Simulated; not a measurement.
**The hydrogen on a lattice site H_P in BP (F-43m) at charge +2**

Wanted: the geometry of H_P at charge +2 in BP (F-43m), and the states that it brings. We take a cell of 54 host atoms with 1 P taken out and 1 H put in.

Method: plane-wave PAW DFT, r2SCAN and PBEsol; relaxation and single points of a defect supercell at fixed charge in a uniform background.

This is a report of a sequence of runs, with most program output left out.

**1. Set-up**

The cell holds 54 atoms: 27 B, 26 P and 1 H. Cell: a = 9.623 Å, b = 9.623 Å, c = 9.623 Å, α = 60.0°, β = 60.0°, γ = 60.0°. It derives from BP (space group F-43m). Nearest the centre at fractional (0.250, 0.583, 0.583): H10 at 0.00 Å, B35 at 1.96 Å, B29 at 1.96 Å, B17 at 1.96 Å, B33 at 1.96 Å, P28 at 3.21 Å, P14 at 3.21 Å, P6 at 3.21 Å. The cell carries charge +2.

Coordinates:

```xyz
54
Lattice="0.0000 6.8046 6.8046 6.8046 0.0000 6.8046 6.8046 6.8046 0.0000" Properties=species:S:1:pos:R:3 pbc="T T T"
B     0.0000    0.0000    0.0000
P     3.4023    3.4023    3.4023
B     2.2682    2.2682    0.0000
P     5.6705    5.6705    3.4023
B     4.5364    4.5364    0.0000
P     7.9386    7.9386    3.4023
B     2.2682    0.0000    2.2682
P     5.6705    3.4023    5.6705
B     4.5364    2.2682    2.2682
H     7.9386    5.6705    5.6705
B     6.8046    4.5364    2.2682
P    10.2068    7.9386    5.6705
B     4.5364    0.0000    4.5364
P     7.9386    3.4023    7.9386
B     6.8046    2.2682    4.5364
P    10.2068    5.6705    7.9386
B     9.0727    4.5364    4.5364
P    12.4750    7.9386    7.9386
B     0.0000    2.2682    2.2682
P     3.4023    5.6705    5.6705
B     2.2682    4.5364    2.2682
P     5.6705    7.9386    5.6705
B     4.5364    6.8046    2.2682
P     7.9386   10.2068    5.6705
B     2.2682    2.2682    4.5364
P     5.6705    5.6705    7.9386
B     4.5364    4.5364    4.5364
P     7.9386    7.9386    7.9386
B     6.8046    6.8046    4.5364
P    10.2068   10.2068    7.9386
B     4.5364    2.2682    6.8046
P     7.9386    5.6705   10.2068
B     6.8046    4.5364    6.8046
P    10.2068    7.9386   10.2068
B     9.0727    6.8046    6.8046
P    12.4750   10.2068   10.2068
B     0.0000    4.5364    4.5364
P     3.4023    7.9386    7.9386
B     2.2682    6.8046    4.5364
P     5.6705   10.2068    7.9386
B     4.5364    9.0727    4.5364
P     7.9386   12.4750    7.9386
B     2.2682    4.5364    6.8046
P     5.6705    7.9386   10.2068
B     4.5364    6.8046    6.8046
P     7.9386   10.2068   10.2068
B     6.8046    9.0727    6.8046
P    10.2068   12.4750   10.2068
B     4.5364    4.5364    9.0727
P     7.9386    7.9386   12.4750
B     6.8046    6.8046    9.0727
P    10.2068   10.2068   12.4750
B     9.0727    9.0727    9.0727
P    12.4750   12.4750   12.4750
```

Known beforehand: the electronic dielectric constant, 9.31, and the static one, 9.42, computed on the host (DFPT, PBEsol, on the r2SCAN cell), and a cell off the functional's own equilibrium shifts the ionic part.

The cell's shortest repeat is 9.6 Å.

**2. Relaxing the atoms, r2SCAN**

Each atom starts 0.05 Å or so off its site in a random direction: a symmetric start keeps its symmetry, and would miss off-centre moves and Jahn–Teller distortions. Forces are taken on a 2×2×2 shifted mesh. The cell holds 2 electrons fewer than the neutral one, with a uniform background that keeps it neutral on the whole.

The input, qp2.relax/input.yaml:

```yaml
crystal:
  lattice:
    - [0.0, 2.26818541, 2.26818541]
    - [2.26818541, 0.0, 2.26818541]
    - [2.26818541, 2.26818541, 0.0]
  atoms:
    - { symbol: B, position: [0.0, 0.0, 0.0] }
    - { symbol: P, position: [0.75, 0.75, 0.75] }
  supercell: [3, 3, 3]
  defects: [{ substitution: { at: 9, symbol: H } }]
total_charge: 2
basis:
  ecutwfc: 500
  xc_grid: 2
hamiltonian:
  xc: r2scan
  pseudopotentials: { kind: paw, paw: { folder: soft_1 } }
kpoints:
  mp_grid: { grid: [2, 2, 2], shift: [0.5, 0.5, 0.5] }
scf:
  occupations: { method: fixed }
  max_iter: 80
output:
  forces: true
  charged_corrections: { epsilon: 9.31, static_epsilon: 9.42 }
relax:
  f_tol: 0.02
  max_steps: 80
  random_displacement: { amplitude: 0.05, seed: 3560 }
checkpoint:
  write: "../qp2.relax.run"
  compress: false
  write_wavefunctions: true
  write_every: 100000
```

The run is started by

```console
$ dft run input.yaml --threads 4 --pin off --max-ram 7536MiB --backend cpu --events-out ev --progress --plain --runs-dir out
```

The job ended after 3.2 min (4 threads of Arm Neoverse V1, shared host; peak memory 2.9 GiB).

The steps of the relaxation:

| step | energy less that of the first step (eV) | largest force component (eV/Å) |
| --- | --- | --- |
| 1 | 0.0000 | 1.7496 |
| 2 | -1.7094 | 1.0200 |
| 3 | -2.2127 | 0.6591 |
| 4 | -2.5405 | 0.9384 |
| 5 | -2.8330 | 0.4735 |
| 6 | -2.8750 | 1.1178 |
| 7 | -2.9598 | 0.1229 |
| 8 | -2.9618 | 0.0114 |
| 9 | -2.9618 | 0.0114 |

The atoms that moved most (Å, from the sites as typed, ahead of the random displacement, the mean shift of all atoms taken out):

| atom | dx | dy | dz | length |
| --- | --- | --- | --- | --- |
| H10 | 0.420 | 0.420 | 0.422 | 0.729 |
| B29 | -0.207 | 0.201 | -0.208 | 0.356 |
| B33 | -0.207 | -0.207 | 0.202 | 0.356 |
| B17 | 0.201 | -0.207 | -0.208 | 0.356 |
| P46 | -0.037 | -0.011 | -0.011 | 0.040 |
| P4 | -0.011 | -0.037 | -0.011 | 0.040 |
| P8 | -0.011 | -0.011 | -0.037 | 0.040 |
| P26 | -0.007 | 0.029 | 0.004 | 0.030 |

The largest force component ends at 0.0114 eV/Å, within the tolerance of 0.02 eV/Å. The energy fell by 2.96 eV, counted from the randomly displaced start.

Neighbours of H10 at the end:

| atom | distance (Å) |
| --- | --- |
| B35 | 1.246 |
| P16 | 2.632 |
| P28 | 2.632 |
| P12 | 2.633 |
| B33 | 2.654 |
| B17 | 2.656 |
| B29 | 2.656 |
| P14 | 3.292 |
| P26 | 3.293 |
| P52 | 3.294 |
| P22 | 3.294 |
| P48 | 3.296 |
| P6 | 3.296 |

Among the atoms that came to bonding distance: B35–H10 1.25 Å (from 1.96).

**3. Single point on the relaxed structure**

This run also reports how far each state near the gap is spread.

The input, qp2.point/input.yaml:

```yaml
crystal:
  checkpoint: "../qp2.relax.run"
  host: checkpoint
total_charge: 2
basis:
  ecutwfc: 500
  xc_grid: 2
hamiltonian:
  xc: r2scan
  pseudopotentials: { kind: paw, paw: { folder: soft_1 } }
kpoints:
  mp_grid: { grid: [2, 2, 2], shift: [0.5, 0.5, 0.5] }
scf:
  occupations: { method: fixed }
  max_iter: 80
output:
  forces: true
  eigenvalues: true
  charged_corrections:
    epsilon: 9.31
    static_epsilon: 9.42
    defect_position: [0.25, 0.583333, 0.583333]
  eigenstates: { localisation: true }
  populations: true
checkpoint:
  read: "../qp2.relax.run"
  write: "../qp2.point.run"
  compress: false
  write_wavefunctions: false
  write_every: 100000
```

Elapsed: 25 s, on 4 threads; peak memory 2.5 GiB; 99 s of CPU time.

States next to the filling edge at the first k-point, on the run's own zero (eigenstates.tsv). The participation number counts the atoms that a state is spread over, of 54; bands count from 0.

| spin | band | energy (eV) | occupation | participation | largest share on | share |
| --- | --- | --- | --- | --- | --- | --- |
| both | 99 | 7.381 | 2.00 | 43.9 | B19 | 0.03 |
| both | 100 | 7.631 | 2.00 | 46.4 | B11 | 0.04 |
| both | 101 | 7.631 | 2.00 | 46.4 | B39 | 0.04 |
| both | 102 | 7.704 | 2.00 | 45.0 | B9 | 0.04 |
| both | 103 | 8.453 | 2.00 | 43.2 | B9 | 0.04 |
| both | 104 | 8.453 | 2.00 | 43.2 | B9 | 0.04 |
| both | 105 | 8.951 | 0.00 | 14.1 | B17 | 0.14 |
| both | 106 | 10.399 | 0.00 | 11.5 | B29 | 0.21 |
| both | 107 | 10.399 | 0.00 | 11.5 | B33 | 0.26 |
| both | 108 | 10.858 | 0.00 | 52.0 | P4 | 0.03 |
| both | 109 | 10.920 | 0.00 | 47.2 | B33 | 0.05 |

Under r2SCAN at the first k-point of a 2×2×2 shifted mesh, the highest filled state is spread over 43 of 54 atoms, and the lowest empty one, 0.50 eV above it, is spread over 14 of 54 atoms.

Löwdin populations of the atoms near the centre, and their excess over far atoms of the same element, which can also hold differences between inequivalent host sites (the log counts sites from 0):

| atom | distance from the centre (Å) | electrons | excess |
| --- | --- | --- | --- |
| H10 | 0.73 | 0.954 | - |
| B35 | 1.98 | 3.600 | 0.008 |
| B29 | 2.31 | 3.295 | -0.296 |
| B33 | 2.32 | 3.295 | -0.297 |
| B17 | 2.32 | 3.295 | -0.296 |
| P28 | 3.19 | 4.260 | -0.010 |
| P12 | 3.20 | 4.260 | -0.010 |
| P16 | 3.20 | 4.260 | -0.010 |

**4. Levels and charges at this geometry, PBEsol**

PBEsol on the same structure is run to see how far the result rests on the functional, though not on the errors that semilocal functionals share. This run also reports how far each state near the gap is spread.

The input, qp2.pbesol/input.yaml:

```yaml
crystal:
  checkpoint: "../qp2.relax.run"
  host: checkpoint
total_charge: 2
basis:
  ecutwfc: 420
  xc_grid: 2
hamiltonian:
  xc: pbesol
  pseudopotentials: { kind: paw, paw: { folder: soft_1 }, xc_functional: pbe }
kpoints:
  mp_grid: { grid: [2, 2, 2], shift: [0.5, 0.5, 0.5] }
scf:
  occupations: { method: fermi_dirac, width: 0.01 }
  max_iter: 80
output:
  forces: true
  eigenvalues: true
  charged_corrections:
    epsilon: 9.31
    static_epsilon: 9.42
    defect_position: [0.25, 0.583333, 0.583333]
  eigenstates: { localisation: true }
  populations: true
checkpoint:
  write: "../qp2.pbesol.run"
  compress: false
  write_wavefunctions: false
  write_every: 100000
```

Wall time 37 s (4 threads); peak memory 2 GiB; 2.3 min of CPU time.

Under PBEsol at a 2×2×2 shifted mesh the largest force component on this structure is 0.19 eV/Å, so it isn't at rest in these settings.

Under PBEsol at the first k-point of a 2×2×2 shifted mesh, the highest filled state is spread over 43 of 54 atoms, and the lowest empty one, 0.33 eV above it, is spread over 15 of 54 atoms.

From the caveats of place-levels on the r2SCAN run of this state at a 2×2×2 shifted mesh, each cut to its opening words:

- charge +2: it parts from the run at its places by a charge that spreads by about 1.4 Å along one vector (1.4 Å or more is wide), by its potential at epsilon 9.31, taken [...]
- charge +2: a band-filling correction moves a carrier to the host's band edge, which changes its energy by -0.168 eV
- charge +2: its alignment with the host at atomic sites is doubtful: the mean over the far sites moves by -0.3005 eV from their farther parts to their nearer, more than [...]

**5. Results**

```
charge                                                                 : +2
total moment                                                           : none, the run has no spin polarisation
energy gained in the first finished relaxation of this state as set up : 2.96 eV, from the randomly displaced start
largest displacement from the ideal sites (r2SCAN)                     : 0.73 Å
neighbours of H10 (r2SCAN)                                             : B 1.25, P 2.63, P 2.63, P 2.63, B 2.65, B 2.66, B 2.66 Å
move of H10 off its site                                               : 0.73 Å
highest filled state at the first k-point (r2SCAN, 2×2×2 shifted mesh) : spread over 43 of 54 atoms
lowest empty state at the first k-point (r2SCAN, 2×2×2 shifted mesh)   : 0.50 eV above it, spread over 14 of 54 atoms
highest filled state at the first k-point (PBEsol, 2×2×2 shifted mesh) : spread over 43 of 54 atoms
lowest empty state at the first k-point (PBEsol, 2×2×2 shifted mesh)   : 0.33 eV above it, spread over 15 of 54 atoms
```

At charge +2 the cell relaxes by 2.96 eV from its start (a figure that depends in part on that start) in its first finished relaxation; after the last one (r2SCAN) atoms stand up to 0.73 Å from the ideal sites; at the first k-point (r2SCAN, 2×2×2 shifted mesh) the highest filled state is spread over 43 of 54 atoms and the lowest empty one lies 0.50 eV above it. place-levels (r2SCAN) holds charge +2 at 0 μB (lowest) and 2 μB (0.59 eV over the lowest), and puts (+3/+2) at 0.00 eV (with band filling) (no change of the lowest state) and (+2/+1) at -0.27 eV (with band filling) (no change of the lowest state) above the valence top, with a gap of 1.41 eV. The energy fell by 2.962 eV from the randomly displaced start; against the sites as typed, H10 ends farthest off, by 0.73 Å, once the mean shift is taken out. H10 ends 0.73 Å from where it was put, so the defect's name tells the start alone. Against a neutral run at the same places, place-levels reads the difference in charge as wide (1.39 Å where it is widest against the cell, wide from 1.36 Å); the carrier so read can be that of either run. Under r2SCAN at a 2×2×2 shifted mesh, the place-levels run that reads this state adds a band-filling term of -0.17 eV, which it does where it finds carriers beyond a band edge of the host. Under PBEsol at a 2×2×2 shifted mesh, the place-levels run that reads this state adds a band-filling term of -0.34 eV, which it does where it finds carriers beyond a band edge of the host. What this leaves open (r2SCAN results): r2SCAN makes the gap too small and tends to spread out bound carriers.

[Logs are printed without paths, hosts, clocks, repeated set-up lines and the standing remarks that a program may print on its own settings, such as how far it seeks lower states.]

[Hosts, paths, dates, database ids (printed as entryN), source tags and the programs' standing remarks are cut or masked in the printed files.]

[A defect's name tells the site on which it was built; relaxed atoms can leave that site.]

[For some hosts the program warned that the k-mesh of the response run may be too coarse for force constants and the static dielectric constant; such warnings are not shown here.]
